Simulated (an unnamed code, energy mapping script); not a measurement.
# EuO: J from the energies of magnetic orders, part 2 of 2

How strongly do the moments of EuO couple under PBEsol+U (6 eV)? The plan is to run several orders and fit a Heisenberg model.

PBEsol with U = 6 eV on Eu f, ortho-atomic projectors; plane waves, U on orthogonalised atomic orbitals unless named otherwise, collinear spin, no spin–orbit coupling.

So far. Step 11 (Run 10 (uncompensated ++−; cell E, 6 atoms)): The run ends ferrimagnetic, 15.54 meV a magnetic atom above the parallel order of its cell. Step 12 (Order 11: parallel, cell F of 8 atoms): The run ends ferromagnetic. For each magnetic atom its energy differs from the parallel run of the first cell by 0.24 meV, an error that one common reference would have brought in.

## Step 13: Run 12 (compensated +−+−; cell F, 8 atoms)

This order reverses 4 of the 12 neighbours at 3.64 Å, 2 of the 6 neighbours at 5.14 Å and 16 of the 24 neighbours at 6.30 Å, counted for an average magnetic atom.

Input file input.yaml:

```yaml
crystal:
  lattice:
    - [0.0, 2.57195, 2.57195]
    - [0.0, 2.57195, -2.57195]
    - [-10.2878, 0.0, 0.0]
  atoms:
    - { symbol: Eu, position: [0.0, 0.0, 0.0], spin: 7.0 }
    - { symbol: Eu, position: [0.0, 0.0, 0.5], spin: -7.0 }
    - { symbol: Eu, position: [0.5, 0.5, 0.25], spin: 7.0 }
    - { symbol: Eu, position: [0.5, 0.5, 0.75], spin: -7.0 }
    - { symbol: O, position: [0.0, 0.0, 0.75] }
    - { symbol: O, position: [0.0, 0.0, 0.25] }
    - { symbol: O, position: [0.5, 0.5, 0.0] }
    - { symbol: O, position: [0.5, 0.5, 0.5] }
magnetization:
  spin_polarized: true
kpoints:
  mp_grid: { grid: [8, 8, 3] }
hamiltonian:
  xc: pbesol
  hubbard:
    sites:
      - { species: Eu, l: f, u_eff: 6.0 }
      - { site: 0, l: f, u_eff: 6.0, starting_ns: [{ spin: up, occupation_matrix: eu1_major }, { spin: down, occupation_matrix: eu1_minor }] }
      - { site: 1, l: f, u_eff: 6.0, starting_ns: [{ spin: up, occupation_matrix: eu1_minor }, { spin: down, occupation_matrix: eu1_major }] }
      - { site: 2, l: f, u_eff: 6.0, starting_ns: [{ spin: up, occupation_matrix: eu1_major }, { spin: down, occupation_matrix: eu1_minor }] }
      - { site: 3, l: f, u_eff: 6.0, starting_ns: [{ spin: up, occupation_matrix: eu1_minor }, { spin: down, occupation_matrix: eu1_major }] }
    projectors: ortho-atomic
    occupation_matrices:
      eu1_major:
        matrix:
          - [0.987, 0.0, 0.0, 0.0, 0.0, 0.0, 0.0]
          - [0.0, 0.991, 0.0, 0.0, 0.0, 0.003, 0.0]
          - [0.0, 0.0, 0.991, 0.0, 0.0, 0.0, -0.003]
          - [0.0, 0.0, 0.0, 0.993, 0.0, 0.0, 0.0]
          - [0.0, 0.0, 0.0, 0.0, 0.986, 0.0, 0.0]
          - [0.0, 0.003, 0.0, 0.0, 0.0, 0.989, 0.0]
          - [0.0, 0.0, -0.003, 0.0, 0.0, 0.0, 0.989]
      eu1_minor:
        matrix:
          - [0.005, 0.0, 0.0, 0.0, 0.0, 0.0, 0.0]
          - [0.0, 0.003, 0.0, 0.0, 0.0, -0.001, 0.0]
          - [0.0, 0.0, 0.003, 0.0, 0.0, 0.0, 0.001]
          - [0.0, 0.0, 0.0, 0.002, 0.0, 0.0, 0.0]
          - [0.0, 0.0, 0.0, 0.0, 0.001, 0.0, 0.0]
          - [0.0, -0.001, 0.0, 0.0, 0.0, 0.004, 0.0]
          - [0.0, 0.0, 0.001, 0.0, 0.0, 0.0, 0.004]
scf:
  occupations: { method: fermi_dirac, width: 0.05 }
output:
  eigenvalues: true
```

Launch:

```sh
dft run input.yaml --threads 8 --pin off --max-ram 61440MiB --backend cuda --events-out ev --progress --plain --runs-dir out --max-vram 78GiB
```

Wall time 3.9 s (1 × NVIDIA GB200 with 8 threads of Arm Neoverse V2, shared host); peak memory 1.3 GiB.

The run ends antiferromagnetic, 13.83 meV a magnetic atom above the parallel order of its cell.

## Step 14: The fit

Each energy difference is a sum of couplings weighted by the pairs that the order reverses. A few near shells are fitted to the differences by least squares. Energies are those extrapolated to zero occupation width, not the free energies F.

Energies from the parallel order of the same cell:

```
                      order  atoms  energy (meV a magnetic atom)  moments (μB)  moments kept as typed  opposed neighbours at 3.64, 5.14, 6.30 Å
         parallel in cell A      4                          0.00          6.76                    yes                                   0, 0, 0
   compensated +− in cell A      4                         22.63          6.75                    yes                                  6, 6, 12
         parallel in cell B      4                          0.00          6.76                    yes                                   0, 0, 0
   compensated +− in cell B      4                         23.73          6.74                    yes                                  8, 0, 16
         parallel in cell C      6                          0.00          6.76                    yes                                   0, 0, 0
uncompensated ++− in cell C      6                         17.06  6.74 to 6.75                    yes                            5.33, 1.33, 16
         parallel in cell D      6                          0.00          6.76                    yes                                   0, 0, 0
uncompensated ++− in cell D      6                         22.06  6.74 to 6.75                    yes                             6.67, 2.67, 8
         parallel in cell E      6                          0.00          6.76                    yes                                   0, 0, 0
uncompensated ++− in cell E      6                         15.54          6.75                    yes                                  4, 4, 12
         parallel in cell F      8                          0.00          6.76                    yes                                   0, 0, 0
 compensated +−+− in cell F      8                         13.83          6.75                    yes                                  4, 2, 16
```

Couplings from the energies, with E = −Σ J e·e over ordered pairs:

```
 pair  distance (Å)  neighbours  J (meV)
Eu–Eu          3.64          12     1.46
Eu–Eu          5.14           6    0.414
Eu–Eu          6.30          24  0.00834
Eu–Eu          7.28          12   0.0155
```

Adding the shell at 8.13 Å gives 1.4, 0.40, 0.0054, 0.019 and 0.014 meV and a mean-field temperature of 158 K.

In mean field these couplings order at 158 K, at q = 0 (the pattern repeats with the chemical cell).

## Step 15: Finite temperature

Mean field ignores fluctuations and overstates the ordering temperature, so the model is also sampled. The heat capacity peaks where order sets in.

Classical unit spins with these couplings on 8×8×8 copies of a cell that holds the lowest order (512 spins), heat-bath sweeps, cooled from random directions, 400 sweeps to settle and 1200 measured at each temperature.

```
T (K)  order along the lowest pattern  net moment  heat capacity (k_B a spin)
 19.0                            0.95        0.95                        1.00
 32.4                            0.91        0.91                        1.09
 52.6                            0.85        0.85                        1.24
 66.1                            0.80        0.80                        1.20
 79.6                            0.75        0.75                        1.28
 99.8                            0.65        0.65                        1.50
  113                            0.55        0.55                        2.03
  120                            0.48        0.48                        2.20
  127                            0.40        0.40                        2.07
  140                            0.22        0.22                        1.08
  160                            0.12        0.12                        0.37
  174                            0.10        0.10                        0.24
```

The smoothed heat capacity peaks at 122 K.

## Step 16: Results

| Item | Value |
| --- | --- |
| lowest order tried | parallel |
| largest fitted value, Eu–Eu at 3.64 Å | 1.46 meV |
| ordering temperature, mean field | 158 K |
| heat-capacity peak, Monte Carlo | 122 K |

What this shows: Of the orders tried, EuO prefers parallel moments under PBEsol+U (6 eV), and the heat capacity of the fitted model peaks near 122 K (Monte Carlo, classical spins). The largest fitted coupling is the Eu–Eu pair at 3.64 Å, ferromagnetic at 1.5 meV, across a ligand at about 90°. The orders also reverse pairs at 8.13 Å, which are not fitted, so the fitted values hold their part too. With 6 differences for 4 couplings the fit misses by 0.20 meV at most, a small part of the spread. In the fitted orders moments change by up to 0.24 % against the parallel run of the same cell, so their size stays put. Monte Carlo puts the peak at 0.77 of the mean-field temperature, since mean field leaves out fluctuations. In tests on simple cubic and body-centred models such peaks lay 5 to 6 % under the bulk value. The parallel order holds 7 μB a magnetic atom, spin 3.5; the common factor (S+1)/S would raise the classical 122 K to 156 K, a correction that often overshoots. The classical value and the one scaled by (S+1)/S differ by a factor of 1.3, so closeness of either to the measured temperature is partly a matter of convention.

Calculation against experiment:

| quantity | measured | PBEsol+U (6 eV), Monte Carlo | PBEsol+U (6 eV), Monte Carlo × (S+1)/S |
| --- | --- | --- | --- |
| ordering temperature (spin model) (K) | 69 | 122 (+76.1 %) | 156 (+126.4 %) |

Measured values from arxiv:1103.0980 (2011).

How well it matches: The ordering temperature is off by +76.1 % at PBEsol+U (6 eV), Monte Carlo: a clear miss. No cell relaxation is part of this session.

[Logs and program files are shortened in this print: banners, set-up blocks, solver, clock and traceback lines can be left out without a mark of their own.]

[Logs are printed without paths, hosts, clocks, repeated set-up lines and the standing remarks that a program may print on its own settings, such as how far it seeks lower states.]

[Hosts, paths, dates, database ids (printed as entryN), source tags and the programs' standing remarks are cut or masked in the printed files.]

[Where a cell is said to come from a database of computed structures, the database is the Materials Project.]
